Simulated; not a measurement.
# Angle-resolved view of monolayer FeSi2Se4, part 2 of 2

How far below the vacuum do the levels of monolayer FeSi2Se4 lie, and where along the normal do they sit?

DFT, PBE, plane-wave PAW, default files, scalar-relativistic (the session's first sound run).

So far, work function, upper face (eV): step 3 (relaxation) 4.74.

**4. Bands by layer (continued)**

Shapes are the site's partial DOS without matrix elements, which overweights lines from ligand s bands. Emission peaks, by row:

```tsv
line	energy (eV)	height (%)
Se K-beta valence	-3	100
Se K-beta valence, E along x	-3.65	88.75
Se K-beta valence, E along y	-4.05	90.28
Se K-beta valence, E along z	-2.55	139.1
Se L3-N1	-13.45	100
Se L3-N1	-8.8	11.02
Si K-beta	-13.45	41.94
Si K-beta	-8.55	19.31
Si K-beta	-5.2	98.33
Si K-beta	-4.4	100
Si K-beta, E along x	-13.75	45.2
Si K-beta, E along x	-5.35	115
Si K-beta, E along x	-3.7	104.9
Si K-beta, E along x	-0.2	7.696
Si K-beta, E along y	-13.3	81.45
Si K-beta, E along y	-9.4	9.66
Si K-beta, E along y	-7.9	12.18
Si K-beta, E along y	-4.75	101.4
Si K-beta, E along y	-0.35	6.345
Si K-beta, E along z	-14.25	17.32
Si K-beta, E along z	-8.6	45.47
Si K-beta, E along z	-4.4	113.4
Si K-beta, E along z	-2	73.89
Si L2,3	-14.5	52.22
Si L2,3	-8.85	100
Si L2,3	-7	59.64
Si L2,3	-5.2	10.28
Si L2,3	-4.45	11.34
Si L2,3	-1.95	11.51
Si L2,3	-0.3	6.992
Fe L-alpha	-3.2	100
Fe L-alpha	-2.1	95.57
Fe L-alpha	-0.2	80.43
```

The broadened DOS, unweighted empty DOS by E, zero at the Fermi level; read off at these points:

```tsv
E (eV)	broadened DOS, unweighted empty DOS (states/eV/cell)
-0.93	2.1e-5
-0.72	9.4e-4
-0.53	0.0184
-0.33	0.164
-0.12	0.708
-0.03	1.15
0.07	1.64
0.38	2.49
0.57	2.33
0.78	2.03
0.97	2.34
1.18	3.36
1.38	4.27
1.57	4.49
1.77	4.26
1.98	3.92
2.17	3.74
2.48	3.99
2.67	4.54
2.88	4.99
3.08	4.75
3.27	4.05
3.48	3.70
```

Recipe: projected DOS times atomic cross section and asymmetry factor (linear light, 30° from the polarisation), occupied states only, Fermi edge at 77 K, a Lorentzian width of 0.1 eV growing by 0.03 eV per eV of binding energy, and a resolution of 0.2 eV. Each atom is damped by exp[−depth/(λ cos θ)], θ = 75° from the normal, λ from the universal curve. Curves are cut 10 eV under the photon energy, above any shell that the free atom's threshold puts out of reach, or at the lower edge of the window: 11.2 eV at 21.2 eV, 16.9 eV at 60 eV, 16.9 eV at 100 eV, 16.9 eV at 1486.7 eV and 16.9 eV at 8047.8 eV. A star in tables and legends marks shells that hold the states left over by the projection (1.2 % of the filled ones), a stand-in for orbitals that the files don't project on. Matrix elements of the solid and inelastic losses aren't modelled, nor non-dipole terms, which matter above 3 keV.

Share of each shell in the spectrum's area (%), by photon energy:

```tsv
shell	21.2 eV	60 eV	100 eV	1486.7 eV	8047.8 eV
Se 4s	0.0	18.5	16.8	35.2	66.2
Se 4p	93.4	10.4	9.2	49.4	27.2
Si 3s	0.6	6.2	4.6	5.7	4.7
Si 3p	0.9	8.8	7.3	1.3	0.2
Fe 3d	5.0	55.8	61.8	7.5	0.4
```

Cross sections used, in Mb an electron:

```tsv
shell	21.2 eV	60 eV	100 eV	1486.7 eV	8047.8 eV
Se 4s	-	0.091	0.065	0.0011	3.3e-5
Se 4p	2.0	0.044	0.027	6.9e-4	7.5e-6
Si 3s	0.13	0.15	0.076	5.3e-4	7.1e-6
Si 3p	0.15	0.13	0.070	8.8e-5	2.4e-7
Fe 3d	0.89	1.3	0.76	3.9e-4	4.3e-7
```

Regions along c: top from 10.7 to 15.4 Å, middle from 8.8 to 10.1 Å. The top region's edge passes close to a layer, so the weights are only a guide.

The largest force component on a free atom is 0.118 eV/Å. The relaxation held a dispersion term that this run leaves out, so the two needn't agree; the term doesn't enter the levels. At the Fermi level the DOS is 2.85 states/eV a cell, and on the broadened curves Fe 3d holds 76 % of the total there.

**5. With LDA**

This step: DFT, LDA, plane-wave PAW, default files, scalar-relativistic.

The run is repeated with LDA on the same cell, to see how much the levels hang on the functional.

Input file input.yaml:

```yaml
crystal:
  lattice:
    - [3.604769443, 0.0, 0.0]
    - [0.007115915, 6.513406511, 0.0]
    - [0.0, 0.0, 18.9087076494]
  atoms:
    - { symbol: Se, position: [0.4802903878, 0.1215698113, 0.6027804597] }
    - { symbol: Se, position: [0.9805852459, 0.5880324565, 0.5853737483] }
    - { symbol: Si, position: [0.9799673766, 0.9262281251, 0.5600119876] }
    - { symbol: Fe, position: [0.480812018, 0.452165614, 0.5], spin: 3.0 }
    - { symbol: Si, position: [0.9816566594, 0.9781031029, 0.4399880124] }
    - { symbol: Se, position: [0.9810387901, 0.3162987715, 0.4146262517] }
    - { symbol: Se, position: [0.4813336482, 0.7827614167, 0.3972195403] }
magnetization:
  spin_polarized: true
kpoints:
  mp_grid: { grid: [10, 6, 1] }
scf:
  occupations: { method: fermi_dirac, width: 0.05 }
  n_extra_bands: 11
hamiltonian:
  xc: lda
  pseudopotentials: { kind: paw }
output:
  forces: true
  write_potential: true
  volumetric_format: []
  eigenstates:
    kpoints:
      - [0.5, 0.0, 0.0]
      - [0.46875, 0.0, 0.0]
      - [0.4375, 0.0, 0.0]
      - [0.40625, 0.0, 0.0]
      - [0.375, 0.0, 0.0]
      - [0.34375, 0.0, 0.0]
      # [... 40 more points ...]
      - [0.5, 0.125, 0.0]
      - [0.5, 0.0625, 0.0]
    e_range: [-8.0, 4.0]
    unfold:
      supercell_matrix: [[1, 0, 0], [0, 1, 0], [0, 0, 1]]
      layers:
        axis: 3
        edges: [0.185677, 0.433744, 0.463475, 0.536525, 0.566256, 0.814323]
```

On the command line:

```console
$ dft run input.yaml --threads 8 --pin off --max-ram 20480MiB --backend cpu --events-out ev --progress --plain --runs-dir out
```

It took 50 s on 8 threads of Arm Neoverse V2, shared host; peak memory 1.9 GiB; 6 min of CPU time.

Numbers from this step:

* free energy: -27171.2620 eV
* energy at zero smearing: -27171.2382 eV
* smearing term TS: 0.04762 eV
* Fermi energy: -0.3958 eV
* magnetization: 3.666 μB
* absolute magnetization: 3.710 μB
* site moments: 0.03718, 0.05098, 0.002127, 3.169, 0.002127, 0.05098, 0.03718 μB
* work function, upper face: 5.013 eV
* work function, lower face: 5.013 eV

A(k,E), total, spin up over k along the path and E. Zero: Fermi level.

Ten even steps from '0' (0.0 eV⁻¹) to '9' (6.1 eV⁻¹), each cell a mean:
```
223220132222335431144122222432
555665223235542233542431112235
543223555543100004432234553465
012222441110000022024344455621
000000014101222330000221112000
000000001443322200000012221000
000000001332222210000000000000
222000021000000012222222222222
001234432332000000001122222000
222221013223575555322100001222
333333465543224445542100000012
887668987789877665578766777788
445787655555544433335887678644
345555556666754446776589988643
655777667998897775346643334676
576420034112346788965567764335
432200320000024445665311114454
663247300000220000023454334666
002431122222000000000001221000
000000000000022222100000000000
000012222222200000021000000000
001210000000000000001200000000
```
Columns: k along the path (Å⁻¹) from 0 to 2.71 (not evenly spaced); rows upwards: E (eV) from -7.7 to 3.7.

Peaks of A(k,E) at the labelled points: for each region the eleven nearest the zero at most, each over 6 % of that point's highest, and the highest may be left out; weight and spread sum the levels within three half widths or 0.3 eV, so near peaks share levels. Peaks of the spectral function, the first 40 of 132 rows:

```tsv
point	weight on	E (eV)	A (1/eV)	weight near the peak	rms spread of levels (eV)
X	total	-2.76	5.777	3	0.122
X	total	-2.38	16.32	6	0.088
X	total	-1.92	6.668	2	0.049
X	total	-1.38	4.451	1	0
X	total	-0.22	5.327	3	0.104
X	total	-0.04	7.129	3	0.104
X	total	0.5	4.577	1	0
X	total	0.82	4.481	1	0
X	total	1.5	4.291	1	0
X	total	2.34	11.85	4	0.063
X	total	2.94	8.499	4	0.115
X	top	-3.6	1.643	1.061	0.11
X	top	-2.78	1.468	0.351	0.076
X	top	-2.38	3.313	0.996	0.055
X	top	-1.92	1.743	0.539	0.049
X	top	-1.38	0.993	0.223	0
X	top	-0.22	0.851	0.269	0.092
X	top	0.82	0.371	0.082	0
X	top	1.5	0.55	0.122	0
X	top	2.34	2.966	0.992	0.063
X	top	2.94	3.128	1.406	0.115
X	top	3.16	2.687	1.406	0.115
X	middle	-2.46	7.066	3.162	0.091
X	middle	-2.4	7.211	3.162	0.091
X	middle	-1.92	2.101	0.593	0.049
X	middle	-1.38	1.963	0.446	0
X	middle	-0.02	5.691	2.112	0.092
X	middle	0.5	4.113	0.934	0
X	middle	0.82	3.319	0.744	0
X	middle	1.5	2.73	0.653	0
X	middle	2.36	3.493	1.196	0.064
X	middle	2.96	0.871	0.476	0.11
X	middle	3.16	1.29	0.476	0.11
Γ	total	-1.88	9.986	5	0.124
Γ	total	-1.76	9.647	5	0.124
Γ	total	-0.86	7.141	3	0.091
Γ	total	-0.34	4.802	1	0
Γ	total	0.12	7.97	3	0.129
Γ	total	0.38	5.465	4	0.236
Γ	total	0.7	8.585	3	0.143
```

From the Fermi level. The planar mean, electrostatic potential by z:

z (Å), planar mean, electrostatic potential (eV) and a bar from the least value:
```
      0.0       5.01 ##############################
      0.5       5.01 ##############################
      1.0       5.01 ##############################
      1.5       5.01 ##############################
      2.0       5.01 ##############################
      2.5       5.01 ##############################
      3.0       5.01 ##############################
      3.5       5.01 ##############################
      4.0       5.01 ##############################
      4.5       5.01 ##############################
      5.0       4.99 ##############################
      5.5       4.93 ##############################
      6.0       4.63 #############################
      6.5       3.35 ##########################
      7.0      -0.89 ################
      7.5      -4.65 #######
      8.0      -7.80 
      8.5      -6.15 ####
      9.0      -3.25 ###########
      9.5      -3.11 ###########
     10.0      -3.52 ##########
     10.5      -6.87 ##
     11.0      -7.37 #
     11.5      -4.10 #########
     12.0      -0.01 ##################
     12.5       3.72 ###########################
     13.0       4.73 #############################
     13.5       4.95 ##############################
     14.0       5.00 ##############################
     14.5       5.01 ##############################
     15.0       5.01 ##############################
     15.5       5.01 ##############################
     16.0       5.01 ##############################
     16.5       5.01 ##############################
     17.0       5.01 ##############################
     17.5       5.01 ##############################
     18.0       5.01 ##############################
     18.5       5.01 ##############################
```

Levels are drawn here with a half width of 0.08 eV, so heights of A(k,E) don't compare between steps with other widths.

Side by side:

```tsv
quantity	this run	base run	difference
work function, upper face (eV)	5.0127	4.7498	0.263
work function, lower face (eV)	5.0127	4.7498	0.263
```

The two runs differ clearly in the work function, upper face: 5.01 eV against 4.75 eV.

The cell carries a net spin moment of 3.67 μB and an absolute one of 3.71 μB.

**6. Results**

```yaml
work_function: 4.75 eV
fe_3d_centre_of_the_filled_part_above_minus_10_ev_from_the_plotted_curve_layer_3: -2.44 eV
```

The Fermi level of monolayer FeSi2Se4 lies 4.75 eV below the vacuum. At 21.2 eV the valence spectrum has its highest listed peaks within 10.8 eV at 0.3 eV (Se 4p), 2.5 eV (Se 4p), 3.5 eV (Se 4p) and 5.2 eV (Se 4p). At 1486.7 eV the valence spectrum has its highest listed peaks within 13 eV at 0.2 eV (Se 4p), 2.5 eV (Se 4p), 3.5 eV (Se 4p), 5.2 eV (Se 4p) and 8.8 eV (mixed, Se 4s leading), and the deeper Se 4s line at 13.3 eV is higher still. The shell named is the one with most of the intensity, cross sections included, not always the one with most states there. In the main run, from 1486.7 eV towards hard X-rays the Se 4s share grows by 31 points, as its cross section falls more slowly with photon energy than those of the shells it gains on. With LDA, the work function moves from 4.75 to 5.01 eV. The state is magnetic, reached from one typed start. The structure comes from a computed Materials Project entry, not from a measurement. Small or evenly spaced maxima in the DOS and spectra can be ripples of the k-mesh.

[Logs are printed without paths, hosts, clocks, repeated set-up lines and the standing remarks that a program may print on its own settings, such as how far it seeks lower states.]

[Hosts, paths, dates, database ids (printed as entryN), source tags and the programs' standing remarks are cut or masked in the printed files.]

[Maps of the electrostatic potential energy from the program leave out the sawtooth potential of an applied field or a dipole correction, so their vacuum need not be flat; work functions include it.]
